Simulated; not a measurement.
**Preparing La2O3 (P-3m1) as a host crystal**

Aim: the runs on the perfect crystal La2O3 (P-3m1) that a defect calculation needs first.

Program: an electronic-structure code. Level of theory: plane-wave PAW DFT, PBEsol; single point of the host's primitive cell on a dense mesh; PAW set soft_1, in the first sound run; inputs show where later runs differ. Results are calculated unless marked as measured.

### 1. The structure

Symmetry: P-3m1, No. 164, trigonal system. Conventional cell: a = 3.848 Å, b = 3.848 Å, c = 5.950 Å, α = 90.00°, β = 90.00°, γ = 120.00°. Nearest to La lie 7 O at 2.31 to 2.66 Å. Nearest to O lie 4 La at 2.31 to 2.38 Å. Nearest to O lie 6 La at 2.66 Å. Farther neighbours and most contacts between anions are not listed.

### 2. Primitive cell on a dense mesh

A dense mesh gives the host's converged energy, against which the supercell's sampling is tested.

dense/input.yaml reads:

```yaml
crystal:
  lattice:
    - [3.8476116072, -2.83e-08, 0.0]
    - [-1.9238057791, 3.3321294099, 0.0]
    - [0.0, 0.0, 5.9504068885]
  atoms:
    - { symbol: La, position: [0.6666666667, 0.3333333333, 0.7546200505] }
    - { symbol: La, position: [0.3333333333, 0.6666666667, 0.2453799495] }
    - { symbol: O, position: [0.6666666667, 0.3333333333, 0.3539966585] }
    - { symbol: O, position: [0.3333333333, 0.6666666667, 0.6460033415] }
    - { symbol: O, position: [0.0, 0.0, 0.0] }
basis:
  ecutwfc: 420
  xc_grid: 2
hamiltonian:
  xc: pbesol
  pseudopotentials: { kind: paw, paw: { folder: soft_1 }, xc_functional: pbe }
kpoints:
  mp_grid: { grid: [8, 8, 5] }
scf:
  occupations: { method: fermi_dirac, width: 0.01 }
  max_iter: 80
```

Run with:

```
$ dft run input.yaml --threads 8 --pin off --max-ram 15073MiB --backend cpu --events-out ev --progress --plain --runs-dir out
```

Numbers of over 12 decimals in the logs are rounded to 6 here.

The log of the run:

```text
Engine: dft, aarch64-unknown-linux-gnu
Pseudopotentials: kind: paw
Pseudopotential: La, paw, valence charge 11, recommended cutoff 420 eV (normal), soft_1/La.paw
Pseudopotential: O, paw, valence charge 6, recommended cutoff 420 eV (normal), soft_1/O.paw
Functional definition: PBEsol
  exchange = pbesol_x
  correlation = pbesol_c
Crystal: 5 atoms, lattice volume = 76.289 Å³
Basis set: ecut = 420 eV, 1495 PW (Γ), exchange–correlation on 54×54×80 points (8 copies of the dense FFT grid, shifted against one another)
Bands: 25, of which v1, the nominal top of the filled ones, is band 20 counted from 1 (19 counted from 0)
Symmetry: 12 space group operations
Space group: P-3m1 (ITA 164), of the structure as read, at distance tolerance 4.2e-5 Å
k-points: 40 of 320
Non-local potential: La, projectors of the file, l = 0: 3, l = 1: 2, l = 2: 2, l = 3: 3
Non-local potential: O, projectors of the file, l = 0: 2, l = 1: 2, l = 2: 1
PAW form: soft (Blöchl's): semilocal exchange-correlation on the pseudo side does not see the compensation charge
PAW frozen core: La, regenerated for the run's functional, and the local potential with it (the file was generated under x = pbe(κ = 0.804, μ = 0.219515), c = pbe(β = 0.066725))
PAW frozen core: O, regenerated for the run's functional, and the local potential with it (the file was generated under x = pbe(κ = 0.804, μ = 0.219515), c = pbe(β = 0.066725))
PAW one-centre angular grid: La, 590 points (default); XC on 64 Gauss nodes
PAW one-centre angular grid: O, 110 points (default); XC on 64 Gauss nodes
Initial density: superposition of atomic densities (chi_scale 0.1, normalization cell, long waves kept (reshape's long-wave potential 0.03 eV rms))
Initial wavefunctions: pseudopotential atomic-orbital guess
Functional: x = pbesol(κ = 0.804, μ = 0.123457), c = pbesol(β = 0.046)
SCF iter   1: F=—  HF=-14015.620182 eV  |F-HF|=—  |Δ(HF+E_count)|=         —  Δρ=6.95e-2  dr2=3.37e0  ethr=3.10e-3  ⟨swp⟩=5.2  Hψ=4434  notcnv=0
preconditioner: auto → Resta (q_TF=auto, 2.450 Å⁻¹)  ε∞=5.6  [insulator: Δε(μ)=2.992 eV  Ē_g=11.863 eV  σ=0.010 eV  W_gap=1.00  n_scr=22 (ndim 8)  ℏωp=25.5 eV  f_vac=0.000  D(μ)=0.00/eV (n_scr^D=0)  ε∞_Penn≈5.6]
SCF iter   2: F=—  HF=-14015.146840 eV  |F-HF|=—  |Δ(HF+E_count)|=   4.73e-1  Δρ=3.16e-2  dr2=9.34e-1  ethr=3.10e-3  ⟨swp⟩=5.2  Hψ=2626  notcnv=0  defer=41
SCF iter   3: F=—  HF=-14015.057860 eV  |F-HF|=—  |Δ(HF+E_count)|=   8.90e-2  Δρ=1.62e-2  dr2=2.66e-1  ethr=2.33e-3  ⟨swp⟩=2.5  Hψ=1596  notcnv=0  defer=40
SCF iter   4: F=—  HF=-14015.049678 eV  |F-HF|=—  |Δ(HF+E_count)|=   8.18e-3  Δρ=6.14e-3  dr2=3.10e-2  ethr=6.65e-4  ⟨swp⟩=4.5  Hψ=2105  notcnv=0  defer=41
SCF iter   5: F=—  HF=-14015.049496 eV  |F-HF|=—  |Δ(HF+E_count)|=   1.82e-4  Δρ=3.73e-3  dr2=1.02e-2  ethr=7.76e-5  ⟨swp⟩=4.7  Hψ=2024  notcnv=0  defer=41
SCF iter   6: F=—  HF=-14015.049171 eV  |F-HF|=—  |Δ(HF+E_count)|=   3.25e-4  Δρ=9.07e-4  dr2=6.27e-4  ethr=2.55e-5  ⟨swp⟩=3.0  Hψ=1563  notcnv=0  defer=2
automatic band count: iteration 6 solves 24 bands in place of 25: the levels show a gap, and the empty bands left out lie too high to hold charge; the band table lists the bands solved (type scf.n_extra_bands for more)
SCF iter   7: F=—  HF=-14015.049873 eV  |F-HF|=—  |Δ(HF+E_count)|=   7.02e-4  Δρ=1.53e-4  dr2=2.35e-5  ethr=1.57e-6  ⟨swp⟩=3.4  Hψ=1976  notcnv=0
SCF iter   8: F=—  HF=-14015.049932 eV  |F-HF|=—  |Δ(HF+E_count)|=   5.85e-5  Δρ=5.23e-5  dr2=2.13e-6  ethr=5.86e-8  ⟨swp⟩=2.1  Hψ=1748  notcnv=0
SCF iter   9: F=-14015.049932 eV  HF=-14015.049932 eV  |F-HF|=2.18e-8  |Δ(HF+E_count)|=   1.52e-7  Δρ=1.01e-5  dr2=7.54e-8  ethr=2.50e-10  ⟨swp⟩=2.0  Hψ=3273  notcnv=0
SCF 1 converged in 9 iterations: F = -14015.049932 eV  dr2 = 7.54e-8
  greatest PAW one-centre occupation: 0.971 electrons in one spin orbital (limit 2), on the La atom at site 1 (counted from 0), in its partial waves of l = 0
SCF converged after 9 iterations
Free energy (F): -14015.049932 eV
Harris-Foulkes:  -14015.049932 eV  (|F-HF|=2.18e-8)
Internal energy: -14015.049932 eV  (E = F + TS)
E sigma→0 (E₀):  -14015.049932 eV
Fermi energy:    12.386468 eV
--- Per-component energies (eV) ---
  E_band       = 25.049053
  E_kinetic    = 887.180184
  E_local      = -1409.962165  (includes V_loc(G=0)·N_el)
  E_nonlocal   = 335.316223
  E_hartree    = 530.148499
  E_xc         = -501.574437
  E_vxc        = -569.084656  (∫ρ·V_xc dr)
  E_paw        = -11128.801472  (= ΣΔE_a)
  E_vpaw       = -278.705394  (= ΣTr[D̂ρ^β])
  E_aug_tail   = 0.002292  (compensation charges beyond the density's cutoff)
  E_ewald      = -2727.802993
  E_core_change = 0.443936  (= ΣΔE_core)
  E_smearing   = -0.000000  (= −TS)
  E_closure    = -0.000000  (closes the sum)
  Σ components = -14015.049932   (vs F -14015.049932, Δ=0.00e0)
```

Wall time 0.78 s (8 threads of Arm Neoverse V2, shared host); peak memory 0.45 GiB.

### 3. Self-consistent run

This step: plane-wave PAW DFT, PBEsol; single point of the defect-free supercell, a test of its k-points; PAW set soft_1.

System of this step: La2O3 (P-3m1). The cell holds 90 atoms: 36 La and 54 O. Its edges and angles: a = 11.543 Å, b = 11.543 Å, c = 11.901 Å, α = 90.0°, β = 90.0°, γ = 120.0°.

pristine.sampling/input.yaml reads:

```yaml
crystal:
  lattice:
    - [11.5428348217, -8.48e-08, 0.0]
    - [-5.7714173374, 9.9963882296, 0.0]
    - [0.0, 0.0, 11.900813777]
  atoms:
    - { symbol: La, position: [0.2222222222, 0.1111111111, 0.3773100252] }
    - { symbol: La, position: [0.1111111111, 0.2222222222, 0.1226899748] }
    - { symbol: O, position: [0.2222222222, 0.1111111111, 0.1769983292] }
    - { symbol: O, position: [0.1111111111, 0.2222222222, 0.3230016708] }
    - { symbol: O, position: [0.0, 0.0, 0.0] }
    - { symbol: La, position: [0.2222222222, 0.1111111111, 0.8773100252] }
    - { symbol: La, position: [0.1111111111, 0.2222222222, 0.6226899748] }
    - { symbol: O, position: [0.2222222222, 0.1111111111, 0.6769983292] }
    - { symbol: O, position: [0.1111111111, 0.2222222222, 0.8230016708] }
    - { symbol: O, position: [0.0, 0.0, 0.5] }
    - { symbol: La, position: [0.2222222222, 0.4444444444, 0.3773100252] }
    - { symbol: La, position: [0.1111111111, 0.5555555556, 0.1226899748] }
    - { symbol: O, position: [0.2222222222, 0.4444444444, 0.1769983292] }
    - { symbol: O, position: [0.1111111111, 0.5555555556, 0.3230016708] }
    - { symbol: O, position: [0.0, 0.3333333333, 0.0] }
    - { symbol: La, position: [0.2222222222, 0.4444444444, 0.8773100252] }
    - { symbol: La, position: [0.1111111111, 0.5555555556, 0.6226899748] }
    - { symbol: O, position: [0.2222222222, 0.4444444444, 0.6769983292] }
    - { symbol: O, position: [0.1111111111, 0.5555555556, 0.8230016708] }
    - { symbol: O, position: [0.0, 0.3333333333, 0.5] }
    - { symbol: La, position: [0.2222222222, 0.7777777778, 0.3773100252] }
    - { symbol: La, position: [0.1111111111, 0.8888888889, 0.1226899748] }
    - { symbol: O, position: [0.2222222222, 0.7777777778, 0.1769983292] }
    - { symbol: O, position: [0.1111111111, 0.8888888889, 0.3230016708] }
    - { symbol: O, position: [0.0, 0.6666666667, 0.0] }
    - { symbol: La, position: [0.2222222222, 0.7777777778, 0.8773100252] }
    - { symbol: La, position: [0.1111111111, 0.8888888889, 0.6226899748] }
    - { symbol: O, position: [0.2222222222, 0.7777777778, 0.6769983292] }
    - { symbol: O, position: [0.1111111111, 0.8888888889, 0.8230016708] }
    - { symbol: O, position: [0.0, 0.6666666667, 0.5] }
    - { symbol: La, position: [0.5555555556, 0.1111111111, 0.3773100252] }
    - { symbol: La, position: [0.4444444444, 0.2222222222, 0.1226899748] }
    - { symbol: O, position: [0.5555555556, 0.1111111111, 0.1769983292] }
    - { symbol: O, position: [0.4444444444, 0.2222222222, 0.3230016708] }
    - { symbol: O, position: [0.3333333333, 0.0, 0.0] }
    - { symbol: La, position: [0.5555555556, 0.1111111111, 0.8773100252] }
    - { symbol: La, position: [0.4444444444, 0.2222222222, 0.6226899748] }
    - { symbol: O, position: [0.5555555556, 0.1111111111, 0.6769983292] }
    - { symbol: O, position: [0.4444444444, 0.2222222222, 0.8230016708] }
    - { symbol: O, position: [0.3333333333, 0.0, 0.5] }
    - { symbol: La, position: [0.5555555556, 0.4444444444, 0.3773100252] }
    - { symbol: La, position: [0.4444444444, 0.5555555556, 0.1226899748] }
    - { symbol: O, position: [0.5555555556, 0.4444444444, 0.1769983292] }
    - { symbol: O, position: [0.4444444444, 0.5555555556, 0.3230016708] }
    - { symbol: O, position: [0.3333333333, 0.3333333333, 0.0] }
    - { symbol: La, position: [0.5555555556, 0.4444444444, 0.8773100252] }
    - { symbol: La, position: [0.4444444444, 0.5555555556, 0.6226899748] }
    - { symbol: O, position: [0.5555555556, 0.4444444444, 0.6769983292] }
    - { symbol: O, position: [0.4444444444, 0.5555555556, 0.8230016708] }
    - { symbol: O, position: [0.3333333333, 0.3333333333, 0.5] }
    - { symbol: La, position: [0.5555555556, 0.7777777778, 0.3773100252] }
    - { symbol: La, position: [0.4444444444, 0.8888888889, 0.1226899748] }
    - { symbol: O, position: [0.5555555556, 0.7777777778, 0.1769983292] }
    - { symbol: O, position: [0.4444444444, 0.8888888889, 0.3230016708] }
    - { symbol: O, position: [0.3333333333, 0.6666666667, 0.0] }
    - { symbol: La, position: [0.5555555556, 0.7777777778, 0.8773100252] }
    - { symbol: La, position: [0.4444444444, 0.8888888889, 0.6226899748] }
    - { symbol: O, position: [0.5555555556, 0.7777777778, 0.6769983292] }
    - { symbol: O, position: [0.4444444444, 0.8888888889, 0.8230016708] }
    - { symbol: O, position: [0.3333333333, 0.6666666667, 0.5] }
    - { symbol: La, position: [0.8888888889, 0.1111111111, 0.3773100252] }
    - { symbol: La, position: [0.7777777778, 0.2222222222, 0.1226899748] }
    - { symbol: O, position: [0.8888888889, 0.1111111111, 0.1769983292] }
    - { symbol: O, position: [0.7777777778, 0.2222222222, 0.3230016708] }
    - { symbol: O, position: [0.6666666667, 0.0, 0.0] }
    - { symbol: La, position: [0.8888888889, 0.1111111111, 0.8773100252] }
    - { symbol: La, position: [0.7777777778, 0.2222222222, 0.6226899748] }
    - { symbol: O, position: [0.8888888889, 0.1111111111, 0.6769983292] }
    - { symbol: O, position: [0.7777777778, 0.2222222222, 0.8230016708] }
    - { symbol: O, position: [0.6666666667, 0.0, 0.5] }
    - { symbol: La, position: [0.8888888889, 0.4444444444, 0.3773100252] }
    - { symbol: La, position: [0.7777777778, 0.5555555556, 0.1226899748] }
    - { symbol: O, position: [0.8888888889, 0.4444444444, 0.1769983292] }
    - { symbol: O, position: [0.7777777778, 0.5555555556, 0.3230016708] }
    - { symbol: O, position: [0.6666666667, 0.3333333333, 0.0] }
    - { symbol: La, position: [0.8888888889, 0.4444444444, 0.8773100252] }
    - { symbol: La, position: [0.7777777778, 0.5555555556, 0.6226899748] }
    - { symbol: O, position: [0.8888888889, 0.4444444444, 0.6769983292] }
    - { symbol: O, position: [0.7777777778, 0.5555555556, 0.8230016708] }
    - { symbol: O, position: [0.6666666667, 0.3333333333, 0.5] }
    - { symbol: La, position: [0.8888888889, 0.7777777778, 0.3773100252] }
    - { symbol: La, position: [0.7777777778, 0.8888888889, 0.1226899748] }
    - { symbol: O, position: [0.8888888889, 0.7777777778, 0.1769983292] }
    - { symbol: O, position: [0.7777777778, 0.8888888889, 0.3230016708] }
    - { symbol: O, position: [0.6666666667, 0.6666666667, 0.0] }
    - { symbol: La, position: [0.8888888889, 0.7777777778, 0.8773100252] }
    - { symbol: La, position: [0.7777777778, 0.8888888889, 0.6226899748] }
    - { symbol: O, position: [0.8888888889, 0.7777777778, 0.6769983292] }
    - { symbol: O, position: [0.7777777778, 0.8888888889, 0.8230016708] }
    - { symbol: O, position: [0.6666666667, 0.6666666667, 0.5] }
basis:
  ecutwfc: 420
  xc_grid: 2
hamiltonian:
  xc: pbesol
  pseudopotentials: { kind: paw, paw: { folder: soft_1 }, xc_functional: pbe }
kpoints:
  mp_grid: { grid: [1, 1, 1], shift: [0.25, 0.25, 0.25] }
scf:
  occupations: { method: fermi_dirac, width: 0.01 }
  max_iter: 80
```

The log of the run:

```text
[...]
Crystal: 90 atoms, lattice volume = 1373.195 Å³
Basis set: ecut = 420 eV, 26853 PW (Γ), exchange–correlation on 160×160×160 points (8 copies of the dense FFT grid, shifted against one another)
Bands: 450, of which v1, the nominal top of the filled ones, is band 360 counted from 1 (359 counted from 0)
Symmetry: 36 space group operations
k-points: 1
[...]
SCF iter   1: F=—  HF=-252281.116308 eV  |F-HF|=—  |Δ(HF+E_count)|=         —  Δρ=6.95e-2  dr2=6.06e1  ethr=3.10e-3  ⟨swp⟩=5.0  Hψ=1878  notcnv=0
[...]
SCF iter  10: F=-252270.853748 eV  HF=-252270.853748 eV  |F-HF|=1.69e-8  |Δ(HF+E_count)|=   2.06e-7  Δρ=1.69e-6  dr2=4.93e-8  ethr=1.39e-10  ⟨swp⟩=2.0  Hψ=781  notcnv=0
SCF 1 converged in 10 iterations: F = -252270.853748 eV  dr2 = 4.93e-8
[...]
SCF converged after 10 iterations
Free energy (F): -252270.853748 eV
[...]
Internal energy: -252270.853748 eV  (E = F + TS)
E sigma→0 (E₀):  -252270.853748 eV
Fermi energy:    12.420252 eV
[...]
```

Elapsed: 8.2 s, on 8 threads; peak memory 3.7 GiB; 60 s of CPU time.

Numbers from this step:

* energy over dense mesh: 5.00e-4 eV/atom

(Continued in part 2 of 3.)

[Logs are printed without paths, hosts, clocks, repeated set-up lines and the standing remarks that a program may print on its own settings, such as how far it seeks lower states.]

[Hosts, paths, dates, database ids (printed as entryN), source tags and the programs' standing remarks are cut or masked in the printed files.]

[Runs of the host that timed out are not shown.]

[For some hosts the program warned that the k-mesh of the response run may be too coarse for force constants and the static dielectric constant; such warnings are not always shown.]
